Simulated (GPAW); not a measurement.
Planning a run of GPAW 26.7.0 on TiO2 (Anatase). The input:

```python
import json
import numpy as np
from gpaw.mpi import world
from gpaw.response.g0w0 import G0W0

gw = G0W0('full.gpw',
    filename='gw',
    kpts=[0, 14, 26],
    bands=(22, 26),
    ecut=39,
    nbands=37,
    integrate_gamma='WS',
    ppa=True,
    xc='rALDA',
    fxc_mode='GWG')
gw.calculate()
res = {mode: {k: v for k, v in r.items() if k != 'sigma_eskwn'}
       for mode, r in gw.all_results.items()}

if world.rank == 0:
    with open('result.json', 'w') as f:
        json.dump(res, f, default=lambda x: x.tolist())
```

```sh
mpirun -n 4 gpaw python run.py
```

The stored states that it reads are on a 6×6×6 mesh. Symmetry: I4_1/amd, No. 141, tetragonal system. Conventional cell: a = 3.784 Å, b = 3.784 Å, c = 9.515 Å, α = 90.00°, β = 90.00°, γ = 90.00°. Ti has 6 O at 1.93 to 1.98 Å nearest. Nearest to O lie 3 Ti at 1.93 to 1.98 Å. Farther neighbours and most contacts between anions are not listed.

**Question.** Estimate wall time and host memory on 4 MPI ranks of Intel Xeon Platinum 8488C (Sapphire Rapids), shared host.

It took 3.2 min; on shared hardware allow 95 s to 6.4 min. Peak host memory was 4.1 GiB.

The screening grows as filled bands × empty bands × pairs of k points, times the square of the screening basis for the matrix.

[Paths, hosts, dates, memory and timing lines, banners, echoed tables and standing remarks are left out of the program output.]

[Logs are printed without paths, hosts, clocks, repeated set-up lines and the standing remarks that a program may print on its own settings, such as how far it seeks lower states.]

[Runs of the session that timed out or met a known fault of the program may be left out.]

[Hosts, paths, dates, database ids (printed as entryN), source tags and the programs' standing remarks are cut or masked in the printed files.]
